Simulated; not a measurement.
# CrPbO3: exchange against strain, a fit and a prediction

How does one exchange coupling of CrPbO3 follow strain? One row of the series is withheld as a test of the fit.

Method: PBEsol with U = 3.5 eV on Cr d; plane-wave spin-polarised DFT, collinear, PAW, exchange couplings from one run's states; PAW set soft_1.

**1. Set-up**

It takes space group Pm-3m (No. 221, cubic). The conventional cell has a = 4.011 Å, b = 4.011 Å, c = 4.011 Å, α = 90.00°, β = 90.00°, γ = 90.00°. Nearest to Cr lie 6 O at 2.01 Å. Pb has 12 O at 2.84 Å nearest. O has 2 Cr at 2.01 Å nearest. Farther neighbours and most contacts between anions are not listed.

**2. The reference run**

input.yaml

```yaml
crystal:
  lattice:
    - [4.0112, 0.0, 0.0]
    - [0.0, 4.0112, 0.0]
    - [0.0, 0.0, 4.0112]
  atoms:
    - { symbol: Cr, position: [0.0, 0.0, 0.0], spin: 2.2 }
    - { symbol: Pb, position: [0.5, 0.5, 0.5] }
    - { symbol: O, position: [0.0, 0.0, 0.5] }
    - { symbol: O, position: [0.0, 0.5, 0.0] }
    - { symbol: O, position: [0.5, 0.0, 0.0] }
magnetization:
  spin_polarized: true
kpoints:
  mp_grid: { grid: [8, 8, 8] }
  band_path:
    path:
      - [0.0, 0.0, 0.0]
      - [0.0, 0.5, 0.0]
      - [0.5, 0.5, 0.0]
      - [0.0, 0.0, 0.0]
      - [0.5, 0.5, 0.5]
      - [0.0, 0.5, 0.0]
      - [0.5, 0.5, 0.5]
    npoints: 11
hamiltonian:
  xc: pbesol
  hubbard:
    sites: [{ species: Cr, l: d, u_eff: 3.5, starting_ns: occupation_matrices }]
    projectors: ortho-atomic
  pseudopotentials: { kind: paw, paw: { folder: soft_1 }, xc_functional: pbe }
scf:
  occupations: { method: fermi_dirac, width: 0.05 }
  lower_state_search: "off"
output:
  write_bands: true
  eigenstates:
    nscf_kmesh: { grid: [8, 8, 8] }
    top_band: c46
    exchange_couplings: { magnetic: [{ species: Cr }] }
checkpoint:
  read: ground.run
```

The run is started by

```bash
$ dft run input.yaml --threads 4 --pin off --max-ram 8192MiB --backend cpu --events-out ev --progress --plain --runs-dir out
```

Numbers of over 12 decimals in the logs are rounded to 6 here.

What it wrote:

```text
[...]
k-point 0 ↑: bands = [... 19 lower, 8.4628, 8.4628, 8.4628, 8.7014, 8.7014, 8.7014, 10.5749, 10.5749, ... 3 higher]
  k-point 1 ↑: bands = [... 19 lower, 8.3927, 8.4248, 8.5906, 8.5906, 8.7893, 8.7893, 10.5760, 11.1035, ... 3 higher]
  k-point 2 ↑: bands = [... 19 lower, 8.3369, 8.4685, 8.7106, 8.7106, 9.1069, 9.1069, 10.5787, 11.8856, ... 3 higher]
  k-point 34 ↓: bands = [... 19 lower, 9.1421, 9.1421, 9.1421, 13.7375, 13.7375, 13.7375, 15.7064, 15.7064, ... 3 higher]
Occupation matrices written to <dir>
[key lines of the parts left out:]
SCF converged after 17 iterations
Magnetization: 2.0003 μB (24.0001 up, 21.9999 down)
Free energy (F): -16785.696962 eV
Fermi energy:    9.568425 eV
```

It took 37 s on 4 threads of Intel Xeon Platinum 8375C at 2.90GHz (Ice Lake), shared host; peak memory 1.3 GiB; 2.3 min of CPU time.

The state is ferromagnetic, the couplings are taken by the formula for constrained moments, and E = −Σ J_ij e_i·e_j over ordered pairs of unit vectors. The series follows the Cr–Cr pairs at 4.01 Å that are the strongest in this run. The other runs scale the cell and the atoms with it by 1 + ε, without relaxing, and converge the same order anew.

**3. The series**

| strain ε (%) | J (meV) | mean-field temperature (K) | largest moment (μB) | cheapest rotation on the mesh | gap |
| --- | --- | --- | --- | --- | --- |
| -4 | 4.47 | 454 | 2.03 | not negative | none |
| -2 | 4.13 | 472 | 2.12 | not negative | none |
| -1 | ? | ? | ? | ? | ? |
| 0 | 3.62 | 469 | 2.21 | not negative | none |
| +1 | 3.284 | 456 | 2.27 | not negative | none |
| +2 | 2.981 | 437 | 2.33 | not negative | none |
| +4 | 2.369 | 391 | 2.44 | not negative | none |

The cheapest rotation is the lowest energy of a small turn of the moments; a negative one marks a state that is not the lowest by its couplings. Wanted: J at strain ε = -1 %.

**4. The fit**

J is a net of several terms, and no law is assured; as a first guess try a power of the distance, |J| ∝ d^(−n), a straight line of ln|J| against ln(1 + ε): ln|J| = a + b ln(1 + ε), with n = −b.

| x = ln(1 + ε) | y = ln\|J\| | x − x̄ | y − ȳ | fit |
| --- | --- | --- | --- | --- |
| -0.04082 | 1.497 | -0.0421 | 0.273 | 1.556 |
| -0.02020 | 1.418 | -0.0215 | 0.194 | 1.394 |
| 0 | 1.286 | -0.00132 | 0.0622 | 1.235 |
| 0.009950 | 1.189 | 0.00863 | -0.0353 | 1.156 |
| 0.01980 | 1.092 | 0.0185 | -0.132 | 1.079 |
| 0.03922 | 0.8625 | 0.0379 | -0.362 | 0.9260 |

With x̄ = 0.001325 and ȳ = 1.224, least squares gives b = Σ(x − x̄)(y − ȳ)/Σ(x − x̄)² = -7.872 and a = ȳ − b x̄ = 1.235. At x = -0.01005 the line gives y = 1.314, so J = 3.72 meV.

**5. What came out**

```
J predicted by the fit                     : 3.72 meV
J of the withheld run                      : 3.88 meV
mean-field temperature of the withheld run : 473 K
largest moment of the withheld run         : 2.16 μB
its cheapest rotation and gap              : not negative, none
```

In words: The fit predicts 3.72 meV, and the withheld run gave 3.88 meV: a miss of 4.2 %. The line holds the rows used within 7 % of J. No exponent is read from so poor a fit.

Caveats: Computed site moments are counted inside spheres whose size follows the cell. Atoms were strained with the cell and not relaxed. Temperatures are mean-field values for classical spins, which lie above the model's own transition. Against total energies, these couplings put the other orders at 67 meV («antiferro q=(0,1/2,1/2) +−», self-consistent 76), 75 meV («antiferro q=(0,0,1/2) +−», self-consistent 76) and 69 meV («antiferro q=(1/2,1/2,1/2) +−», self-consistent 103) a magnetic atom above «ferro +» (free energies at a smearing of 0.05 eV; pairs out to 9.8 Å, the last 1 Å of which moves the sums by up to 2.3 meV; q in fractions of the reciprocal vectors of the smallest cell). The cell is a database entry; whether it is the phase that this substance takes at low temperature was not checked, so the results belong to this structure alone. The program's own search for lower states was off in the run that this rests on. This state has no gap, for one spin at least. Whether the real crystal is a metal was not checked: correlation or a distortion that this level or cell lacks can open a gap in such compounds, and a U can create order in a metal.

[Logs and program files are shortened in this print: banners, set-up blocks, solver, clock and traceback lines can be left out without a mark of their own.]

[Logs are printed without paths, hosts, clocks, repeated set-up lines and the standing remarks that a program may print on its own settings, such as how far it seeks lower states.]

[Hosts, paths, dates, database ids (printed as entryN), source tags and the programs' standing remarks are cut or masked in the printed files.]

[Where a cell is said to come from a database of computed structures, the database is the Materials Project.]
